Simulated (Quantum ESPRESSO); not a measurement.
# BaMn2As2: parallel and opposed starts, part 2 of 2

A self-consistent run ends on one state, which hangs on the start. Several orders of BaMn2As2 are started in Quantum ESPRESSO and their energies compared.

Quantum ESPRESSO 7.5; PBEsol; plane waves with GBRV 1.5 PBEsol potentials, no spin-orbit coupling.

So far: Starting point; Run 1, typed as ferro ++.

**3. Run 2, typed as antiferro +−**

Contents of pw.in:

```
&CONTROL
  calculation = 'scf'
  prefix = 'pwscf'
  outdir = './tmp'
  pseudo_dir = './pseudo'
  disk_io = 'nowf'
/
&SYSTEM
  ibrav = 0
  celldm(1) = 8
  nat = 5
  ntyp = 4
  ecutwfc = 40
  ecutrho = 280
  nbnd = 34
  occupations = 'smearing'
  smearing = 'fd'
  degauss = 0.00367493
  nspin = 2
  starting_magnetization(1) = 0
  starting_magnetization(2) = 0.2333
  starting_magnetization(3) = -0.2333
  starting_magnetization(4) = 0
/
&ELECTRONS
  conv_thr = 1d-08
  electron_maxstep = 150
  mixing_beta = 0.3
/
ATOMIC_SPECIES
Ba    137.3270 ba_pbesol_v1.uspp.F.UPF
Mn1    54.9380 mn_pbesol_v1.5.uspp.F.UPF
Mn2    54.9380 mn_pbesol_v1.5.uspp.F.UPF
As     74.9216 as_pbesol_v1.uspp.F.UPF
CELL_PARAMETERS alat
  -0.5035741596993    0.5035741596993    1.5803981602362
   0.5035741596993   -0.5035741596993    1.5803981602362
   0.5035741596993    0.5035741596993   -1.5803981602362
ATOMIC_POSITIONS crystal
Ba      0.0000000000    0.0000000000    0.0000000000
Mn1     0.7500000000    0.2500000000    0.5000000000
Mn2     0.2500000000    0.7500000000    0.5000000000
As      0.6380767200    0.6380767200    0.0000000000
As      0.3619232800    0.3619232800    0.0000000000
K_POINTS automatic
12 12 12 0 0 0
```

Run with:

```
> OMP_NUM_THREADS=1 mpirun -n 4 pw.x -nk 4 -in pw.in > pw.out
```

Output:

```text
[banner, memory and clock lines left out]
Program PWSCF v.7.5 starts

     Message from routine setup:
     using ibrav=0 with symmetry is DISCOURAGED, use correct ibrav instead

     bravais-lattice index     =            0
     lattice parameter (alat)  =       8.0000  a.u.
     unit-cell volume          =     820.7735 (a.u.)^3
     number of atoms/cell      =            5
     number of atomic types    =            4
     number of electrons       =        50.00
     number of Kohn-Sham states=           34
     kinetic-energy cutoff     =      40.0000  Ry
     charge density cutoff     =     280.0000  Ry
     scf convergence threshold =      1.0E-08
     mixing beta               =       0.3000
     number of iterations used =            8  plain     mixing
     Exchange-correlation= SLA  PW   PSX  PSC
                           (   1   4  10   8   0   0   0)

     celldm(1)=   8.000000  celldm(2)=   0.000000  celldm(3)=   0.000000
     celldm(4)=   0.000000  celldm(5)=   0.000000  celldm(6)=   0.000000

     crystal axes: (cart. coord. in units of alat)
               a(1) = (  -0.503574   0.503574   1.580398 )
               a(2) = (   0.503574  -0.503574   1.580398 )
               a(3) = (   0.503574   0.503574  -1.580398 )

     reciprocal axes: (cart. coord. in units 2 pi/alat)
               b(1) = ( -0.000000  0.992902  0.316376 )
               b(2) = (  0.992902 -0.000000  0.316376 )
               b(3) = (  0.992902  0.992902  0.000000 )

     PseudoPot. # 1 for Ba read from file:
     ba_pbesol_v1.uspp.F.UPF
     Pseudo is Ultrasoft + core correction, Zval = 10.0

     PseudoPot. # 2 for Mn read from file:
     mn_pbesol_v1.5.uspp.F.UPF
     Pseudo is Ultrasoft + core correction, Zval = 15.0

     PseudoPot. # 3 for Mn read from file:
     mn_pbesol_v1.5.uspp.F.UPF
     Pseudo is Ultrasoft + core correction, Zval = 15.0

     PseudoPot. # 4 for As read from file:
     as_pbesol_v1.uspp.F.UPF
     Pseudo is Ultrasoft + core correction, Zval =  5.0

     atomic species   valence    mass     pseudopotential
     Ba               10.00   137.32700     Ba( 1.00)
     Mn1              15.00    54.93800     Mn( 1.00)
     Mn2              15.00    54.93800     Mn( 1.00)
     As                5.00    74.92160     As( 1.00)

     Starting magnetic structure
     atomic species   magnetization
     Ba              0.000
     Mn1             0.233
     Mn2            -0.233
     As              0.000

      8 Sym. Ops. (no inversion) found

   Cartesian axes

     site n.     atom                  positions (alat units)
         1        Ba     tau(   1) = (   0.0000000   0.0000000   0.0000000  )
         2        Mn1    tau(   2) = (   0.0000000   0.5035742   0.7901991  )
         3        Mn2    tau(   3) = (   0.5035742   0.0000000   0.7901991  )
         4        As     tau(   4) = (   0.0000000   0.0000000   2.0168305  )
         5        As     tau(   5) = (  -0.0000000  -0.0000000   1.1439658  )

     number of k points=   163  Fermi-Dirac smearing, width (Ry)=  0.0037

     Number of k-points >= 100: set verbosity='high' to print them.

     Dense  grid:    64911 G-vectors     FFT dimensions: (  75,  75,  75)

     Smooth grid:    28015 G-vectors     FFT dimensions: (  60,  60,  60)

     Check: negative core charge=   -0.000019
     Generating pointlists ...
     new r_m :   0.3445 (alat units)  2.7563 (a.u.) for type    1
     new r_m :   0.2539 (alat units)  2.0309 (a.u.) for type    2
     new r_m :   0.2539 (alat units)  2.0309 (a.u.) for type    3
     new r_m :   0.2539 (alat units)  2.0309 (a.u.) for type    4

     Initial potential from superposition of free atoms

     starting charge      48.9856, renormalised to      50.0000

     negative rho (up, down):  4.926E-02 4.926E-02
     Starting wfcs are   47 randomized atomic wfcs

     Self-consistent Calculation

     iteration #  1     ecut=    40.00 Ry     beta= 0.30
     Davidson diagonalization with overlap
     ethr =  1.00E-02,  avg # of iterations =  2.0

     negative rho (up, down):  4.755E-02 4.755E-02

     total energy              =    -572.14678030 Ry
     estimated scf accuracy    <       1.32708812 Ry

     total magnetization       =    -0.00 Bohr mag/cell
     absolute magnetization    =     7.43 Bohr mag/cell

     iteration #  2     ecut=    40.00 Ry     beta= 0.30
     Davidson diagonalization with overlap
     ethr =  2.65E-03,  avg # of iterations =  2.6

     negative rho (up, down):  4.713E-02 4.713E-02

     total energy              =    -572.23605499 Ry
     estimated scf accuracy    <       1.75084591 Ry

     total magnetization       =    -0.00 Bohr mag/cell
     absolute magnetization    =     6.45 Bohr mag/cell

     [... further iterations left out ...]

     iteration # 14     ecut=    40.00 Ry     beta= 0.30
     Davidson diagonalization with overlap
     ethr =  3.02E-10,  avg # of iterations =  3.1

     negative rho (up, down):  4.446E-02 4.446E-02

     total energy              =    -572.49518628 Ry
     estimated scf accuracy    <       0.00000013 Ry

     total magnetization       =     0.00 Bohr mag/cell
     absolute magnetization    =     8.26 Bohr mag/cell

     iteration # 15     ecut=    40.00 Ry     beta= 0.30
     Davidson diagonalization with overlap
     ethr =  2.68E-10,  avg # of iterations =  2.0

     negative rho (up, down):  4.447E-02 4.447E-02

     Magnetic moment per site  (integrated on atomic sphere of radius R)
     atom   1 (R=0.345)  charge=  8.0005  magn= -0.0000
     atom   2 (R=0.254)  charge= 13.2951  magn=  3.6987
     atom   3 (R=0.254)  charge= 13.2951  magn= -3.6987
     atom   4 (R=0.254)  charge=  3.0737  magn= -0.0000
     atom   5 (R=0.254)  charge=  3.0737  magn= -0.0000

     End of self-consistent calculation

     Number of k-points >= 100: set verbosity='high' to print the bands.

     the Fermi energy is     9.1059 ev

!    total energy              =    -572.49518630 Ry
     estimated scf accuracy    <          3.3E-09 Ry
     smearing contrib. (-TS)   =      -0.00006971 Ry
     internal energy E=F+TS    =    -572.49511660 Ry

     The total energy is F=E-TS. E is the sum of the following terms:
     one-electron contribution =    -374.15750820 Ry
     hartree contribution      =     203.42384118 Ry
     xc contribution           =    -142.88596534 Ry
     ewald contribution        =    -258.87548423 Ry

     total magnetization       =     0.00 Bohr mag/cell
     absolute magnetization    =     8.26 Bohr mag/cell

     convergence has been achieved in  15 iterations
```

Run time: 11 min. Hardware: 4 MPI ranks of Intel Xeon at 2.70GHz, shared host; peak memory 1.5 GiB.

Spin moment in the atom's sphere by atom:

| atom | spin moment in the atom's sphere (μB) |
| --- | --- |
| Ba1 | 0.00 |
| Mn2 | 3.70 |
| Mn3 | -3.70 |
| As4 | 0.00 |
| As5 | 0.00 |

Read from the output:

| Item | Value |
| --- | --- |
| smearing term TS | 9.48e-4 eV |
| magnetization | 0 μB |
| absolute magnetization | 8.263 μB |
| final state | antiferromagnetic |

**4. Ranking**

An order is kept where moments of 0.15 μB or more survive with the typed signs; meshes match where a doubled cell samples the same k points as the first cell.

Orders:

```
       start        final state  typed order kept  energy over the lowest (meV a seeded atom)  largest site moment (μB)  net moment (μB a cell of the first run)  mesh matched  CPU time (s)
    ferro ++      ferromagnetic               yes                                       373.9                     3.633                                    7.862           yes          2754
antiferro +-  antiferromagnetic               yes                                           0                     3.699                                        0           yes          2541
```

**5. What came out**

```json
{
  "lowest state found": "antiferromagnetic (from antiferro +-)",
  "largest site moment": "3.70 μB",
  "next state with moments": "ferromagnetic, 374 meV a seeded atom higher"
}
```

**Reading.** Only these 2 starts were compared; other wavevectors, canted and longer-period orders were not. A computed site moment is spin alone and hangs on the region that is counted: the program's spheres do not touch and miss the tail of the moment. Measured moments hold any orbital part as well, and belong to the order of the sample, which need not be the order of this run.

Calculation against experiment:

```
        quantity  measured  in the sphere
moment (Mn) (μB)      3.88  3.70 (-4.7 %)
```

Measured values from arxiv:1307.6404 (2013).

How well it matches: The moment is off by -4.7 %. No cell relaxation is part of this session.

[Logs and program files are shortened in this print: banners, set-up blocks, solver, clock and traceback lines can be left out without a mark of their own.]

[Logs are printed without paths, hosts, clocks, repeated set-up lines and the standing remarks that a program may print on its own settings, such as how far it seeks lower states.]

[Hosts, paths, dates, database ids (printed as entryN), source tags and the programs' standing remarks are cut or masked in the printed files.]

[Where a cell is said to come from a database of computed structures, the database is the Materials Project.]
